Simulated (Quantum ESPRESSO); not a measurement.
# Angle-resolved view of monolayer T-MgI2, strain +4 %, part 2 of 3

How far below the vacuum do the levels of monolayer T-MgI2, strain +4 % lie, and where along the normal do they sit? Spin–orbit coupling is left out of the bands unless a step names it.

Quantum ESPRESSO 7.5; DFT, PBEsol, plane waves, ultrasoft GBRV pseudopotentials, scalar-relativistic.

So far, gap on the k-mesh (eV): step 2 (relaxation) 3.72.

**3. Self-consistent run**

The self-consistent run comes first.

Input file scf.in:

```
&control
  calculation = 'scf'
  prefix = 'pes'
  outdir = './tmp'
  pseudo_dir = './pp'
  tprnfor = .true.
/
&system
  ibrav = 0
  nat = 3
  ntyp = 2
  ecutwfc = 40.0
  ecutrho = 200.0
  occupations = 'smearing'
  nbnd = 20
  smearing = 'fd'
  degauss = 0.00147
/
&electrons
  conv_thr = 1.8e-08
  mixing_beta = 0.3
  electron_maxstep = 120
  mixing_mode = 'local-TF'
/
ATOMIC_SPECIES
I 126.9045 i_pbesol_v1.uspp.F.UPF
Mg 24.3050 mg_pbesol_v1.4.uspp.F.UPF
CELL_PARAMETERS angstrom
 4.305600080 0.000000000 0.000000000
 -2.152800040 3.728757310 0.000000000
 0.000000000 0.000000000 18.440002510
ATOMIC_POSITIONS crystal
I 0.333333330 0.666666670 0.586462120
Mg 0.000000000 0.000000000 0.500000000
I 0.666666670 0.333333330 0.413537880
K_POINTS automatic
6 6 1 0 0 0
```

Command:

```bash
$ OMP_NUM_THREADS=1 mpirun -n 4 pw.x -nk 4 -in scf.in > scf.out
```

What it wrote:

```text
[banner, memory and clock lines left out]
Program PWSCF v.7.5 starts

          URL

     Message from routine setup:
     using ibrav=0 with symmetry is DISCOURAGED, use correct ibrav instead

     G-vector sticks info

     bravais-lattice index     =            0
     lattice parameter (alat)  =       8.1364  a.u.
     unit-cell volume          =    1997.8155 (a.u.)^3
     number of atoms/cell      =            3
     number of atomic types    =            2
     number of electrons       =        24.00
     number of Kohn-Sham states=           20
     kinetic-energy cutoff     =      40.0000  Ry
     charge density cutoff     =     200.0000  Ry
     scf convergence threshold =      1.8E-08
     mixing beta               =       0.3000
     number of iterations used =            8  local-TF  mixing
     Exchange-correlation= SLA  PW   PSX  PSC
                           (   1   4  10   8   0   0   0)

     celldm(1)=   8.136405  celldm(2)=   0.000000  celldm(3)=   0.000000
     celldm(4)=   0.000000  celldm(5)=   0.000000  celldm(6)=   0.000000

     crystal axes: (cart. coord. in units of alat)
               a(1) = (   1.000000   0.000000   0.000000 )
               a(2) = (  -0.500000   0.866025   0.000000 )
               a(3) = (   0.000000   0.000000   4.282795 )

     reciprocal axes: (cart. coord. in units 2 pi/alat)
               b(1) = (  1.000000  0.577351 -0.000000 )
               b(2) = (  0.000000  1.154701  0.000000 )
               b(3) = (  0.000000 -0.000000  0.233492 )

     PseudoPot. # 1 for I  read from file:
     ./pp/i_pbesol_v1.uspp.F.UPF
     Pseudo is Ultrasoft + core correction, Zval =  7.0
     Generated by new atomic code, or converted to UPF format
     Using radial grid of  893 points,  6 beta functions with:
                l(1) =   0
                l(2) =   0
                l(3) =   1
                l(4) =   1
                l(5) =   2
                l(6) =   2
     Q(r) pseudized with  8 coefficients,  rinner =    1.500   1.500   1.500
                                                       1.500   1.500

     PseudoPot. # 2 for Mg read from file:
     ./pp/mg_pbesol_v1.4.uspp.F.UPF
     Pseudo is Ultrasoft, Zval = 10.0
     Generated by new atomic code, or converted to UPF format
     Using radial grid of  821 points,  7 beta functions with:
                l(1) =   0
                l(2) =   0
                l(3) =   0
                l(4) =   1
                l(5) =   1
                l(6) =   2
                l(7) =   2
     Q(r) pseudized with  8 coefficients,  rinner =    1.200   1.200   1.200
                                                       1.200   1.200

     atomic species   valence    mass     pseudopotential
     I                 7.00   126.90450     I ( 1.00)
     Mg               10.00    24.30500     Mg( 1.00)

     12 Sym. Ops., with inversion, found

   Cartesian axes

     site n.     atom                  positions (alat units)
         1        I      tau(   1) = (  -0.0000000   0.5773500   2.5116970  )
         2        Mg     tau(   2) = (   0.0000000   0.0000000   2.1413975  )
         3        I      tau(   3) = (   0.5000000   0.2886750   1.7710980  )

     number of k points=     7  Fermi-Dirac smearing, width (Ry)=  0.0015
                       cart. coord. in units 2pi/alat
        k(    1) = (   0.0000000   0.0000000   0.0000000), wk =   0.0555556
        k(    2) = (   0.0000000   0.1924502   0.0000000), wk =   0.3333333
        k(    3) = (   0.0000000   0.3849004   0.0000000), wk =   0.3333333
        k(    4) = (   0.0000000  -0.5773505   0.0000000), wk =   0.1666667
        k(    5) = (   0.1666667   0.2886753   0.0000000), wk =   0.3333333
        k(    6) = (   0.1666667   0.4811254   0.0000000), wk =   0.6666667
        k(    7) = (   0.3333333   0.5773505   0.0000000), wk =   0.1111111

     Dense  grid:    95497 G-vectors     FFT dimensions: (  40,  40, 160)

     Smooth grid:    68469 G-vectors     FFT dimensions: (  36,  36, 144)

     Check: negative core charge=   -0.000002

     Initial potential from superposition of free atoms

     starting charge      23.6996, renormalised to      24.0000

     negative rho (up, down):  4.714E-04 0.000E+00
     Starting wfcs are   13 randomized atomic wfcs +    7 random wfcs

     per-process dynamical memory:    69.7 Mb

     Self-consistent Calculation

     iteration #  1     ecut=    40.00 Ry     beta= 0.30
     Davidson diagonalization with overlap
     ethr =  1.00E-02,  avg # of iterations =  7.9

     Threshold (ethr) on eigenvalues was too large:
     Diagonalizing with lowered threshold

     Davidson diagonalization with overlap
     ethr =  2.98E-04,  avg # of iterations =  3.4

     negative rho (up, down):  2.358E-04 0.000E+00

     total energy              =    -255.62789913 Ry
     estimated scf accuracy    <       0.07165745 Ry

     iteration #  2     ecut=    40.00 Ry     beta= 0.30
     Davidson diagonalization with overlap
     ethr =  2.99E-04,  avg # of iterations =  1.0

     negative rho (up, down):  2.972E-05 0.000E+00

     total energy              =    -255.59546258 Ry
     estimated scf accuracy    <       0.05123833 Ry

     iteration #  3     ecut=    40.00 Ry     beta= 0.30
     Davidson diagonalization with overlap
     ethr =  2.13E-04,  avg # of iterations =  3.3

     negative rho (up, down):  1.069E-05 0.000E+00

     total energy              =    -255.60216594 Ry
     estimated scf accuracy    <       0.00384916 Ry

     iteration #  4     ecut=    40.00 Ry     beta= 0.30
     Davidson diagonalization with overlap
     ethr =  1.60E-05,  avg # of iterations =  4.4

     negative rho (up, down):  5.467E-05 0.000E+00

     total energy              =    -255.60236466 Ry
     estimated scf accuracy    <       0.00064717 Ry

     iteration #  5     ecut=    40.00 Ry     beta= 0.30
     Davidson diagonalization with overlap
     ethr =  2.70E-06,  avg # of iterations =  4.9

     negative rho (up, down):  4.247E-04 0.000E+00

     total energy              =    -255.60246246 Ry
     estimated scf accuracy    <       0.00007584 Ry

     iteration #  6     ecut=    40.00 Ry     beta= 0.30
     Davidson diagonalization with overlap
     ethr =  3.16E-07,  avg # of iterations =  2.4

     negative rho (up, down):  6.665E-04 0.000E+00

     total energy              =    -255.60246699 Ry
     estimated scf accuracy    <       0.00001600 Ry

     iteration #  7     ecut=    40.00 Ry     beta= 0.30
     Davidson diagonalization with overlap
     ethr =  6.66E-08,  avg # of iterations =  2.6

     negative rho (up, down):  4.750E-04 0.000E+00

     total energy              =    -255.60246938 Ry
     estimated scf accuracy    <       0.00000373 Ry

     iteration #  8     ecut=    40.00 Ry     beta= 0.30
     Davidson diagonalization with overlap
     ethr =  1.55E-08,  avg # of iterations =  1.7

     negative rho (up, down):  3.456E-04 0.000E+00

     total energy              =    -255.60246889 Ry
     estimated scf accuracy    <       0.00000147 Ry

     iteration #  9     ecut=    40.00 Ry     beta= 0.30
     Davidson diagonalization with overlap
     ethr =  6.11E-09,  avg # of iterations =  2.0

     negative rho (up, down):  1.183E-04 0.000E+00

     total energy              =    -255.60246904 Ry
     estimated scf accuracy    <       0.00000049 Ry

     iteration # 10     ecut=    40.00 Ry     beta= 0.30
     Davidson diagonalization with overlap
     ethr =  2.05E-09,  avg # of iterations =  2.6

     negative rho (up, down):  1.014E-04 0.000E+00

     total energy              =    -255.60246917 Ry
     estimated scf accuracy    <       0.00000003 Ry

     iteration # 11     ecut=    40.00 Ry     beta= 0.30
     Davidson diagonalization with overlap
     ethr =  1.43E-10,  avg # of iterations =  3.7

     negative rho (up, down):  9.507E-05 0.000E+00

     total energy              =    -255.60246920 Ry
     estimated scf accuracy    <       0.00000003 Ry

     iteration # 12     ecut=    40.00 Ry     beta= 0.30
     Davidson diagonalization with overlap
     ethr =  1.41E-10,  avg # of iterations =  2.0

     negative rho (up, down):  8.929E-05 0.000E+00

     End of self-consistent calculation

          k = 0.0000 0.0000 0.0000 (  8525 PWs)   bands (ev):

   -78.0849 -45.0412 -45.0333 -45.0333 -14.9823 -14.4009  -5.9517  -3.7178
    -3.7178  -3.6118  -3.3922  -3.3922   0.5150   1.3661   2.6571   2.8974
     3.1477   3.1477   3.6659   4.6682

          k = 0.0000 0.1925 0.0000 (  8530 PWs)   bands (ev):

   -78.0849 -45.0412 -45.0334 -45.0333 -14.8681 -14.3481  -5.8987  -4.6216
    -4.0040  -3.9928  -3.4976  -3.4258   1.1530   2.0067   2.6937   2.9623
     3.2261   3.6009   3.9512   4.2696

          k = 0.0000 0.3849 0.0000 (  8536 PWs)   bands (ev):

   -78.0848 -45.0411 -45.0337 -45.0334 -14.6001 -14.2587  -6.1971  -5.5928
    -4.5009  -4.3808  -3.5938  -3.5905   0.6949   2.2049   2.9597   3.7298
     3.9159   4.1438   4.4905   4.8683

          k = 0.0000-0.5774 0.0000 (  8562 PWs)   bands (ev):

   -78.0848 -45.0411 -45.0339 -45.0334 -14.4168 -14.2496  -6.5899  -5.8995
    -4.5397  -4.3714  -3.7571  -3.6877   0.3307   2.1915   2.7078   3.7186
     4.1786   5.1003   5.1788   5.4936

          k = 0.1667 0.2887 0.0000 (  8516 PWs)   bands (ev):

   -78.0848 -45.0411 -45.0336 -45.0334 -14.6754 -14.2762  -5.9897  -5.2560
    -4.8382  -3.9990  -3.9003  -3.4746   1.3391   2.7713   2.8921   3.1807
     3.7694   3.8413   4.2184   4.3534

          k = 0.1667 0.4811 0.0000 (  8531 PWs)   bands (ev):

   -78.0848 -45.0411 -45.0338 -45.0335 -14.4291 -14.2386  -6.3842  -5.7248
    -5.0500  -4.4712  -3.9611  -3.6087   1.0203   2.9390   3.2384   3.4626
     4.1293   4.5738   5.0418   5.3108

          k = 0.3333 0.5774 0.0000 (  8520 PWs)   bands (ev):

   -78.0848 -45.0411 -45.0337 -45.0337 -14.2846 -14.2846  -6.3015  -5.5745
    -5.5745  -4.9319  -3.7936  -3.7936   1.3126   3.5215   3.5215   4.2834
     4.8240   4.8252   4.8252   5.2017

     the Fermi energy is    -2.1794 ev

!    total energy              =    -255.60246921 Ry
     estimated scf accuracy    <          8.9E-10 Ry
     smearing contrib. (-TS)   =       0.00000000 Ry
     internal energy E=F+TS    =    -255.60246921 Ry

     The total energy is F=E-TS. E is the sum of the following terms:
     one-electron contribution =    -522.36828976 Ry
     hartree contribution      =     259.40319565 Ry
     xc contribution           =    -112.39486397 Ry
     ewald contribution        =     119.75748886 Ry

     convergence has been achieved in  12 iterations

     negative rho (up, down):  8.929E-05 0.000E+00

     Forces acting on atoms (cartesian axes, Ry/au):

     atom    1 type  1   force =     0.00000000    0.00000000    0.00167598
     atom    2 type  2   force =     0.00000000    0.00000000    0.00000000
     atom    3 type  1   force =     0.00000000    0.00000000   -0.00167598

     Total force =     0.002370     Total SCF correction =     0.000019

     XML data file, charge density, pseudopotentials, collected wavefunctions

                                        0.00s GPU  (     106 calls)
```

Wall time 40 s (4 MPI ranks of Intel Xeon at 2.70GHz, shared host); 2.6 min of CPU time.

This step gave:

- free energy: -3477.6488 eV

**4. Planar potential and vacuum level**

pp.x writes the bare plus Hartree potential and average.x takes its planar mean, whose flat part in the vacuum is the vacuum level.

Input file pp.in:

```
&inputpp
  prefix = 'pes'
  outdir = './tmp'
  filplot = 'v.dat'
  plot_num = 11
/
```

Input file average.in:

```
1
v.dat
1.0
400
3
3.779
```

Command:

```bash
$ OMP_NUM_THREADS=1 pp.x -in pp.in > pp.out
$ OMP_NUM_THREADS=1 average.x < average.in > average.out
```

What it wrote:

```text
[banner, memory and clock lines left out]
Program POST-PROC v.7.5 starts

          URL

     ./tmp/pes.save/

     IMPORTANT: XC functional enforced from input :
     Exchange-correlation= PBESOL
                           (   1   4  10   8   0   0   0)
     Any further DFT definition will be discarded
     Please, verify this is what you really want

     G-vector sticks info

     Check: negative core charge=   -0.000002

     negative rho (up, down):  8.929E-05 0.000E+00

     Calling punch_plot, plot_num =  11
     Writing data to file  v.dat
     Message from routine chdens:
     namelist plot not found or invalid, exiting
```

The job ended after 4.8 s (1 MPI rank).

Numbers from this step:

| Property | Result |
| --- | --- |
| ionisation potential, upper face | 6.710 eV |
| upper vacuum level less the lowest empty level (Kohn–Sham affinity) | 2.987 eV |
| ionisation potential, lower face | 6.710 eV |

From the valence-band maximum. Table of planar mean, electrostatic potential by z:

```csv
z (Å),"planar mean, electrostatic potential (eV)"
0,6.71
1,6.71
2,6.71
3,6.71
4,6.71
5,6.69
6,6.31
7,-1.29
8,-6.94
9,-2.47
10,-1.27
11,-8.36
12,5.21
13,6.63
14,6.71
15,6.71
16,6.71
17,6.71
18,6.71
```

[end of part 2 of 3]

[Logs are printed without paths, hosts, clocks, repeated set-up lines and the standing remarks that a program may print on its own settings, such as how far it seeks lower states.]

[Hosts, paths, dates, database ids (printed as entryN), source tags and the programs' standing remarks are cut or masked in the printed files.]

[Maps of the electrostatic potential energy from the unnamed code leave out the sawtooth potential of an applied field or a dipole correction, so their vacuum need not be flat; work functions include it.]
